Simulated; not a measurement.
# Polarisability and absorbance of two-dimensional HfSeS (model structure), part 2 of 2

A sheet has no bulk dielectric constant, so the results for HfSeS (model structure) are given per area. The cell was made here by substitution or stacking, whether or not such a phase is known.

DFT, PBE, plane-wave PAW, default files, scalar-relativistic, independent-particle optical response without local fields.

So far: The structure; Relaxation.

## (3) Ground state and bands

First the ground state: is it a metal or has it a gap?

This step: DFT, PBE, plane-wave PAW, default files, scalar-relativistic, ground state.

Input file input.yaml:

```yaml
crystal:
  lattice:
    - [3.7112297836, 2.9e-09, 0.0]
    - [-5.5668446779, 3.2140192676, 0.0]
    - [0.0, 0.0, 29.7945759563]
  atoms:
    - { symbol: Hf, position: [0.0, 0.0, 0.3148443098] }
    - { symbol: Se, position: [0.0, 0.6666666667, 0.3694720829] }
    - { symbol: S, position: [0.0, 0.3333333333, 0.2681703867] }
  periodic: [true, true, false]
kpoints:
  mp_grid: { grid: [14, 14, 1] }
  band_path:
    path:
      - [0.0, 0.0, 0.0]
      - [0.5, -0.5, 0.0]
      - [0.33333333, 0.0, 0.0]
      - [0.0, 0.0, 0.0]
    npoints: 20
scf:
  occupations: { method: fermi_dirac, width: 0.05 }
  n_extra_bands: 7
hamiltonian:
  xc: pbe
  pseudopotentials: { kind: paw }
output:
  forces: true
  stress: true
  populations: true
  write_bands: true
  write_density: true
  write_potential: true
  elf: true
  volumetric_format: npy
```

Started as:

```sh
$ dft run input.yaml --threads 4 --pin off --max-ram 8192MiB --backend cpu --events-out ev --progress --plain --runs-dir out
```

Numbers of over 12 decimals in the logs are rounded to 6 here.

Output:

```text
[...]
Crystal: 3 atoms, lattice volume = 355.389 Å³
Basis set: ecut = 420 eV, 6987 PW (Γ), exchange–correlation on 50×90×400 points (8 copies of the dense FFT grid, shifted against one another)
Bands: 31, of which v1, the nominal top of the filled ones, is band 24 counted from 1 (23 counted from 0)
Symmetry: 6 space group operations
[...]
k-points: 24 of 196 (time reversal used)
[...]
SCF iter   1: F=—  HF=-22096.869749 eV  |F-HF|=—  |Δ(HF+E_count)|=         —  Δρ=9.89e-4  dr2=2.66e-2  ethr=1.77e-3  ⟨swp⟩=12.0  Hψ=4728  notcnv=0  defer=9
[...]
SCF iter   8: F=-22096.870374 eV  HF=-22096.870374 eV  |F-HF|=1.86e-8  |Δ(HF+E_count)|=   7.58e-8  Δρ=2.69e-6  dr2=3.46e-8  ethr=2.08e-10  ⟨swp⟩=27.0  Hψ=8293  notcnv=0
SCF 1 converged in 8 iterations: F = -22096.870374 eV  dr2 = 3.46e-8
[...]
NSCF: frozen V_eff on 61 k-points
WARN: The input density's exchange-correlation potential varies sharply where the density is thin. Do not read a vacuum level from v_tot or v_xc, or from such a field of the output density. On a cell that repeats whose density bears no net charge and no dipole along the vacuum's axis use v_es (v_loc + v_h of the components); under efield.dipole_correction with no amplitude use v_es + v_field, which holds any external [...]
SCF converged after 8 iterations
Free energy (F): -22096.870374 eV
[...]
Internal energy: -22096.870365 eV  (E = F + TS)
E sigma→0 (E₀):  -22096.870370 eV
Entropy (-TS):   -0.000009 eV (-0.003 meV/atom)
Fermi energy:    -5.411083 eV
[...]
--- Forces (eV/Å), atoms counted from 1 ---
  atom   1  Hf     0.00000000     0.00000000     0.00022967
  atom   2  Se    -0.00000000    -0.00000000    -0.00008822
  atom   3  S      0.00000000     0.00000000    -0.00015661
  max |Σ_I F_I| component: 1.52e-5 eV/Å
--- 2D stress c σ (N/m, compression-positive) ---
       -0.002854      -0.000000      -0.000000
       -0.000000      -0.002854      -0.000000
        0.000000       0.000000       0.000000
  P = ½ c Tr σ = -0.0029 N/m
--- Band table (eV; the first three rows and the last of 24) ---
  k-point 0: bands = [... 20 lower, -8.6393, -6.9729, -5.8011, -5.8011, -4.1749, -4.1749, -3.5573, -1.2485, ... 3 higher]
  k-point 1: bands = [... 20 lower, -8.6146, -6.8571, -6.2314, -5.9696, -4.1409, -3.9750, -3.4092, -1.1085, ... 3 higher]
  k-point 2: bands = [... 20 lower, -8.5518, -7.1409, -6.6055, -6.3010, -4.2490, -3.5600, -3.1007, -1.4478, ... 3 higher]
  k-point 23: bands = [... 20 lower, -9.2023, -8.0361, -7.9746, -7.7236, -3.5344, -2.8806, -2.5578, -0.7522, ... 3 higher]
  the weakly bound empty levels are not read free of the cell's end (no_gap_told)
--- Löwdin populations: 3 sites ---
  site symbol       q [e]
     0     Hf     25.2430
     1     Se     16.2775
     2      S      6.3323
  spilling = 0.003066 (of n_electrons = 48.000000)
```

The job ended after 11 s (4 threads of AMD EPYC 7R13 (Zen 3), shared host; peak memory 1 GiB).

The column dr2 measures how far the density is from self-consistency, as an energy; F and HF (Harris–Foulkes) agree once it is small.

This step gave:

| Property | Result |
| --- | --- |
| free energy | -22096.8704 eV |
| Fermi energy | -5.411 eV |
| gap by band count | 0.8380 eV |
| electrons | 48 |
| symmetry operations | 6 |
| gap on the path | 0.8380 eV |
| least direct gap on the path | 1.626 eV |

There is a gap, 0.84 eV on the path, so no carriers' term is needed.

Electronic bands along the path, in eV, zero at the Fermi level; v1 is the highest filled band, c1 the lowest empty one:

| point | v4 | v3 | v2 | v1 | c1 | c2 | c3 | c4 |
| --- | --- | --- | --- | --- | --- | --- | --- | --- |
| Γ | -3.23 | -1.56 | -0.39 | -0.39 | 1.24 | 1.24 | 1.85 | 4.16 |
| halfway | -3.05 | -2.91 | -1.31 | -1.23 | 0.83 | 2.45 | 2.71 | 4.06 |
| M | -3.09 | -2.96 | -1.96 | -1.51 | 0.45 | 3.11 | 3.16 | 5.10 |
| halfway | -3.22 | -2.80 | -2.44 | -2.03 | 1.28 | 2.83 | 3.03 | 4.59 |
| K | -3.87 | -2.60 | -2.50 | -2.41 | 1.94 | 2.52 | 2.80 | 4.78 |
| halfway | -3.29 | -2.84 | -1.95 | -1.26 | 1.47 | 1.89 | 3.11 | 4.07 |
| Γ | -3.23 | -1.56 | -0.39 | -0.39 | 1.24 | 1.24 | 1.85 | 4.16 |

Electrostatic potential energy in the cb plane at fractional x = 0.000, with atoms of Hf and Se and S within 0.2 Å of it. With pseudopotentials it is smooth inside the atoms' cores, unlike the true potential.

Ten even steps from '0' (-36 eV) to '9' (0 eV), each cell a mean:
```
99999999999999999999850000168999999999999999
99999999999999999999873000478999999999999999
99999999999999999999986545777789999999999999
99999999999999999999998877743358999999999999
99999999999999999999999988535536999999999999
99999999999999999999999998446645899999999999
99999999999999999999999988535536999999999999
99999999999999999999999888753458999999999999
99999999999999999987678888887889999999999999
99999999999999999962015889999999999999999999
99999999999999999830002789999999999999999999
99999999999999999830001789999999999999999999
99999999999999999961004788999999999999999999
99999999999999999987567667889999999999999999
99999999999999999999875212579999999999999999
99999999999999999999861000268999999999999999
99999999999999999999750000058999999999999999
```
Atoms in or near the plane, at fractional coordinates: Hf at (0.31, 0.00), Se at (0.37, 0.67), S at (0.27, 0.33).

Valence density in the cb plane at fractional x = 0.000, with atoms of Hf and Se and S within 0.2 Å of it. It is the smooth field of the valence electrons, not physical close to the nuclei.

Values in e/Å³, 9 rows by 16 columns, each cell a mean:
```
 0  0  0  0  0  0  1 12  1  0  0  0  0  0  0  0
 0  0  0  0  0  0  0  0  1  1  0  0  0  0  0  0
 0  0  0  0  0  0  0  0  5 11  0  0  0  0  0  0
 0  0  0  0  0  0  0  0  3  6  0  0  0  0  0  0
 0  0  0  0  0  0  0  0  0  0  0  0  0  0  0  0
 0  0  0  0  0  1  1  0  0  0  0  0  0  0  0  0
 0  0  0  0  0  1  1  0  0  0  0  0  0  0  0  0
 0  0  0  0  0  0  1  1  0  0  0  0  0  0  0  0
 0  0  0  0  0  0  2 18  1  0  0  0  0  0  0  0
```
Atoms in or near the plane, at fractional coordinates: Hf at (0.31, 0.00), Se at (0.37, 0.67), S at (0.27, 0.33).

## (4) Spectrum

The spectrum is a sum over vertical transitions between filled and empty bands at the fixed density, so many empty bands are needed.

This step: DFT, PBE, plane-wave PAW, default files, scalar-relativistic, independent-particle optical response without local fields.

input.yaml, the sections that differ from step 3:

```yaml
kpoints:
  mp_grid: { grid: [14, 14, 1] }
scf:
  occupations: { method: fixed }
output:
  optics:
    e_range: [0, 20]
    de: 0.05
    sigma: 0.1
    nscf_kmesh: { grid: [27, 27, 1] }
    bands: { spectra_wanted_up_to: 20 }
# crystal, hamiltonian: as in step 3
```

Output:

```text
[...]
Crystal: 3 atoms, lattice volume = 355.389 Å³
Basis set: ecut = 420 eV, 6987 PW (Γ)
Bands: 29, of which v1, the nominal top of the filled ones, is band 24 counted from 1 (23 counted from 0)
Symmetry: 6 space group operations
[...]
k-points: 24 of 196 (time reversal used)
[...]
SCF iter   1: F=—  HF=-22096.869557 eV  |F-HF|=—  |Δ(HF+E_count)|=         —  Δρ=9.57e-4  dr2=2.49e-2  ethr=1.77e-3  ⟨swp⟩=6.6  Hψ=3124  notcnv=0  defer=67
[...]
SCF iter  11: F=-22096.870417 eV  HF=-22096.870417 eV  |F-HF|=7.28e-12  |Δ(HF+E_count)|=  1.46e-10  Δρ=3.98e-8  dr2=6.03e-12  ethr=1.00e-12  ⟨swp⟩=18.2  Hψ=3908  notcnv=0
SCF 1 converged in 11 iterations: F = -22096.870417 eV  dr2 = 6.03e-12
[...]
output.optics: what the bands over the 123 summed would add to eps1, eps2 and the energy-loss function is held between a lower and an upper bound (4 Lanczos steps). eps1, eps2 and their loss function (loss_summed_bands) are given on every row as the summed bands alone make them. Along an axis, on a row where the two bounds hold the loss function to about 1 % of the greater of itself and 0.5 % of |1/eps|, its cell (loss_completed) is given, with the completed eps1 and eps2 that it is formed of (a cell that is left empty reads nan in the table and null in the record). The two bounds hold it so along every axis on all 401 rows up to 20.000 eV. [rest of the remark cut]
SCF converged after 11 iterations
Free energy (F): -22096.870417 eV
[...]
Internal energy: -22096.870417 eV  (E = F + TS)
E sigma→0 (E₀):  -22096.870417 eV
Fermi energy:    -5.801105 eV
[...]
--- Band table (eV; the first three rows and the last of 24) ---
  k-point 0: bands = [... 20 lower, -8.6393, -6.9730, -5.8011, -5.8011, -4.1748, -4.1748, -3.5573, -1.2473, ... 1 higher]
  k-point 1: bands = [... 20 lower, -8.6146, -6.8572, -6.2314, -5.9696, -4.1409, -3.9750, -3.4091, -1.1079, ... 1 higher]
  k-point 2: bands = [... 20 lower, -8.5518, -7.1409, -6.6056, -6.3010, -4.2490, -3.5600, -3.1007, -1.4476, ... 1 higher]
  k-point 23: bands = [... 20 lower, -9.2023, -8.0361, -7.9746, -7.7236, -3.5344, -2.8806, -2.5578, -0.7522, ... 1 higher]
```

Wall time 2.8 min (4 threads); peak memory 3 GiB.

Read-outs, printed or worked out from the files:

* static polarisability along x: 5.692 Å
* onset (0.5 % absorbance, or the direct gap if higher): 1.626 eV
* strongest absorbance peak: 2.132 eV
* peak absorbance: 21.48 %
* least direct gap on the mesh: 1.626 eV
* bands summed: 123
* spectra valid up to: 26.92 eV
* program's estimate of the k-sum error in Im epsilon: 0.05 %
* electrons in the f-sum: 23.35

The absorbance of the free sheet, E ∥ x or y has structure finer than the step of the table below, so its rows give means over 0.5 eV, whole bins alone (the curve runs from 0 to 20 eV). Peaks (eV: height): 2.15: 21.3, 5.10: 17.0, 6.15: 17.9, 6.60: 15.7, 12.05: 8.57.

The absorbance of the free sheet, E ∥ x or y by photon energy; means over each step:

photon energy (eV), absorbance of the free sheet, E ∥ x or y (%) and a bar:
```
      1.0        0.0 
      1.5        1.0 ##
      2.0       13.6 ##########################
      2.5        9.5 ##################
      3.0        3.9 #######
      3.5        3.2 ######
      4.0        4.6 #########
      4.5        7.3 ##############
      5.0       12.6 ########################
      5.5       13.3 ##########################
      6.0       15.5 ##############################
      6.5       14.2 ###########################
      7.0       12.9 #########################
      7.5       10.1 ####################
      8.0       10.5 ####################
      8.5        9.7 ###################
      9.0        9.5 ##################
      9.5       10.1 ###################
     10.0        8.6 #################
     10.5        7.1 ##############
     11.0        5.7 ###########
     11.5        7.5 ###############
     12.0        7.6 ###############
     12.5        7.7 ###############
     13.0        6.8 #############
     13.5        6.5 #############
     14.0        6.2 ############
     14.5        4.8 #########
     15.0        5.1 ##########
     15.5        4.3 ########
     16.0        4.5 #########
     16.5        2.4 #####
     17.0        2.8 #####
     17.5        2.7 #####
     18.0        2.1 ####
     18.5        1.7 ###
     19.0        1.7 ###
     19.5        1.4 ###
```

The Im polarisability per area, E ∥ x or y has structure finer than the step of the table below, so its rows give means over 0.5 eV, whole bins alone (the curve runs from 0 to 20 eV). Peaks (eV: height): 2.10: 20.4, 5.10: 6.39.

Im polarisability per area, E ∥ x or y against photon energy; means over each step:

| photon energy (eV) | Im polarisability per area, E ∥ x or y (Å) |
| --- | --- |
| 1.0 | 0 |
| 1.5 | 0.924 |
| 2.0 | 12.7 |
| 2.5 | 6.88 |
| 3.0 | 2.14 |
| 3.5 | 1.46 |
| 4.0 | 1.88 |
| 4.5 | 2.75 |
| 5.0 | 4.60 |
| 5.5 | 4.41 |
| 6.0 | 4.86 |
| 6.5 | 4.03 |
| 7.0 | 3.35 |
| 7.5 | 2.36 |
| 8.0 | 2.30 |
| 8.5 | 2.01 |
| 9.0 | 1.84 |
| 9.5 | 1.86 |
| 10.0 | 1.48 |
| 10.5 | 1.15 |
| 11.0 | 0.861 |
| 11.5 | 1.12 |
| 12.0 | 1.07 |
| 12.5 | 1.05 |
| 13.0 | 0.890 |
| 13.5 | 0.811 |
| 14.0 | 0.741 |
| 14.5 | 0.543 |
| 15.0 | 0.558 |
| 15.5 | 0.457 |
| 16.0 | 0.464 |
| 16.5 | 0.236 |
| 17.0 | 0.270 |
| 17.5 | 0.250 |
| 18.0 | 0.184 |
| 18.5 | 0.148 |
| 19.0 | 0.141 |
| 19.5 | 0.110 |

Re polarisability per area, E ∥ x or y against photon energy:

| photon energy (eV) | Re polarisability per area, E ∥ x or y (Å) |
| --- | --- |
| 0.0 | 5.69 |
| 0.5 | 5.90 |
| 1.0 | 6.71 |
| 1.5 | 9.83 |
| 2.0 | 15.2 |
| 2.5 | -3.52 |
| 3.0 | -0.586 |
| 3.5 | 1.63 |
| 4.0 | 2.40 |
| 4.5 | 2.69 |
| 5.0 | 4.35 |
| 5.5 | 1.16 |
| 6.0 | 0.989 |
| 6.5 | -0.274 |
| 7.0 | -0.978 |
| 7.5 | -1.02 |
| 8.0 | -0.805 |
| 8.5 | -1.09 |
| 9.0 | -0.940 |
| 9.5 | -1.15 |
| 10.0 | -1.33 |
| 10.5 | -1.07 |
| 11.0 | -0.857 |
| 11.5 | -0.571 |
| 12.0 | -0.636 |
| 12.5 | -0.817 |
| 13.0 | -0.886 |
| 13.5 | -0.959 |
| 14.0 | -0.934 |
| 14.5 | -0.815 |
| 15.0 | -0.719 |
| 15.5 | -0.760 |
| 16.0 | -0.948 |
| 16.5 | -0.699 |
| 17.0 | -0.621 |
| 17.5 | -0.637 |
| 18.0 | -0.561 |
| 18.5 | -0.534 |
| 19.0 | -0.487 |
| 19.5 | -0.458 |
| 20.0 | -0.404 |

## (5) Static response with local fields

Perturbation theory gives the static response with local fields and the functional's kernel, and it needs no empty bands.

This step: DFT, PBE, plane-wave PAW, default files, scalar-relativistic, static field response by perturbation theory with local fields.

Edit input.yaml of step 4 so:

```diff
@@ -17,8 +17,2 @@
   pseudopotentials: { kind: paw }
-output:
-  optics:
-    e_range: [0, 20]
-    de: 0.05
-    sigma: 0.1
-    nscf_kmesh: { grid: [27, 27, 1] }
-    bands: { spectra_wanted_up_to: 20 }
+dielectric: {}
```

Output:

```text
[...]
Crystal: 3 atoms, lattice volume = 355.389 Å³
Basis set: ecut = 420 eV, 6987 PW (Γ), exchange–correlation on 50×150×400 points (8 copies of the dense FFT grid, shifted against one another)
Bands: 29, of which v1, the nominal top of the filled ones, is band 24 counted from 1 (23 counted from 0)
Symmetry: 6 space group operations
k-points: 57 of 196 (irreducible under 2 space group operations, time reversal used)
[...]
SCF iter   1: F=—  HF=-22096.869418 eV  |F-HF|=—  |Δ(HF+E_count)|=         —  Δρ=9.57e-4  dr2=2.47e-2  ethr=1.77e-3  ⟨swp⟩=6.8  Hψ=7434  notcnv=0  defer=160
[...]
SCF iter  10: F=-22096.870373 eV  HF=-22096.870373 eV  |F-HF|=1.24e-9  |Δ(HF+E_count)|=   1.02e-8  Δρ=1.58e-7  dr2=5.93e-11  ethr=1.00e-12  ⟨swp⟩=16.9  Hψ=10533  notcnv=0
SCF 1 converged in 10 iterations: F = -22096.870373 eV  dr2 = 5.93e-11
[...]
DFPT response loops at Γ: preconditioner auto → none (the input reference at scf.mixing.eps_inf says where Resta's filter doesn't serve); β = 0.50; Broyden in place of MSR1
── the response to a field inside a basis, on 14×14×1 k-points: an SCF that follows is theirs, and a resumed run solves both again ──
Bands: 25, of which v1, the nominal top of the filled ones, is band 24 counted from 1 (23 counted from 0)
k-points: 56 of 196 (irreducible under 2 space group operations, time reversal used)
[...]
Eigensolver: Dense (56 Hₖ)
SCF iter   1: F=—  HF=-22096.861082 eV  |F-HF|=—  |Δ(HF+E_count)|=         —  Δρ=7.38e-5  dr2=3.78e-6  ethr=1.00e-1
[...]
SCF iter   5: F=-22096.861084 eV  HF=-22096.861084 eV  |F-HF|=1.78e-8  |Δ(HF+E_count)|=   9.42e-9  Δρ=1.25e-6  dr2=2.33e-8  ethr=3.79e-10
SCF 1 converged in 5 iterations: F = -22096.861084 eV  dr2 = 2.33e-8
[...]
SCF converged after 10 iterations
Free energy (F): -22096.870373 eV
[...]
Internal energy: -22096.870373 eV  (E = F + TS)
E sigma→0 (E₀):  -22096.870373 eV
Fermi energy:    -5.801200 eV
[...]
--- Band table (eV; the first three rows and the last of 57) ---
  k-point 0: bands = [... 20 lower, -8.6394, -6.9731, -5.8012, -5.8012, -4.1749, -4.1749, -3.5574, -1.2487, ... 1 higher]
  k-point 1: bands = [... 20 lower, -8.6147, -6.8573, -6.2315, -5.9697, -4.1410, -3.9750, -3.4093, -1.1087, ... 1 higher]
  k-point 2: bands = [... 20 lower, -8.5519, -7.1410, -6.6057, -6.3011, -4.2491, -3.5601, -3.1008, -1.4479, ... 1 higher]
  k-point 56: bands = [... 20 lower, -8.7776, -8.2196, -7.9825, -7.2984, -3.7876, -3.0663, -2.2974, -1.0839, ... 1 higher]
--- Dielectric response (ions clamped): 3 representative field directions + reference, inside a basis on a mesh of 196 k-points (Σ response iterations 18) ---
  ε∞ (high-frequency dielectric tensor):
        3.260801    -0.000000     0.000000
       -0.000000     3.260801     0.000000
        0.000000     0.000000     1.165639
  α∞ (the layer's polarisability for a field applied outside it; Å, Gaussian; ε∞ is over the cell's 29.795 Å):
        5.360306    -0.000000     0.000000
       -0.000000     5.360306     0.000000
        0.000000     0.000000     0.392726
  Born effective charges Z* (e; rows j = field, columns β = displacement):
    site 0:
         6.94803   -0.00000    0.00000
        -0.00000    6.94803    0.00000
         0.00000   -0.00000    0.35774
    site 1:
        -3.34643    0.00000   -0.00000
         0.00000   -3.34643   -0.00000
        -0.00000    0.00000   -0.14625
    site 2:
        -3.60160    0.00000   -0.00000
         0.00000   -3.60160   -0.00000
        -0.00000    0.00000   -0.21149
  Z* charge neutrality: 3.699e-3 e pre-enforcement
  solved inside a basis spanned on kpoints, on 14×14×1 k-points, its susceptibility summed on 18×14×1: ε∞ is read to err by 1.0e-2, Z* by 4.6e-2 e (field_mesh: kpoints solves on kpoints); Z* is corrected for what the basis lacks
```

Elapsed: 1.7 min, on 4 threads; peak memory 3 GiB.

Numbers from this step:

| Property | Result |
| --- | --- |
| static polarisability along x | 5.360 Å |

Polarisability per area with local fields (Å):

```
5.36 0.00 0.00
0.00 5.36 0.00
0.00 0.00 0.39
```

Diagonal elements. Born, by row:

| atom | Z*xx (e) | Z*yy (e) | Z*zz (e) |
| --- | --- | --- | --- |
| Hf1 | 6.948 | 6.948 | 0.358 |
| Se2 | -3.346 | -3.346 | -0.146 |
| S3 | -3.602 | -3.602 | -0.211 |

The principal values of the polarisability per area with local fields are 0.39, 5.36 and 5.36 Å.

## (6) What came out

```yaml
gap_on_the_path: 0.838 eV
least_direct_gap_on_the_path: 1.63 eV
static_polarisability_along_x: 5.69 Å
onset_0p5_absorbance_or_the_direct_gap_if_higher: 1.63 eV
strongest_absorbance_peak: 2.13 eV
peak_absorbance: 21.5 %
static_polarisability_along_x_static_response_with_local_fields: 5.36 Å
```

At this level (PBE, independent particles) the HfSeS sheet has a static in-plane polarisability of 5.69 Å (5.36 Å with local fields) and absorbs 17.0 % of green light at normal incidence. The gap is indirect (0.84 eV), so absorption without phonons can begin only at the direct gap of 1.63 eV. Lines 0.1 eV wide carry a tail of absorption under the direct gap, past the threshold already at 1.55 eV. In the base run the highest peak of the absorbance is 21.5 % of normally incident light, at 2.13 eV (E ∥ x, up to 20 eV). With local fields and the functional's kernel the static response is 5.36 against 5.69 for independent particles (-6 %). In the base spectrum excitons and phonon-assisted transitions are missing, and so are local fields; PBE gaps are as a rule too small, which pulls the onset down and the polarisability up. In the base run ε includes the program's bounded estimate of what the bands above those summed add. Spin-orbit coupling is left out although heavy atoms are present. In the base run the cell is 29.8 Å high, and the in-plane polarisability is (ε − 1) times that height over 4π; a run in another cell uses its own height. Besides steps told in other documents, this task had 2 steps that ran out of time; those not told in a step above aren't shown.

[Logs are printed without paths, hosts, clocks, repeated set-up lines and the standing remarks that a program may print on its own settings, such as how far it seeks lower states.]

[Hosts, paths, dates, database ids (printed as entryN), source tags and the programs' standing remarks are cut or masked in the printed files.]
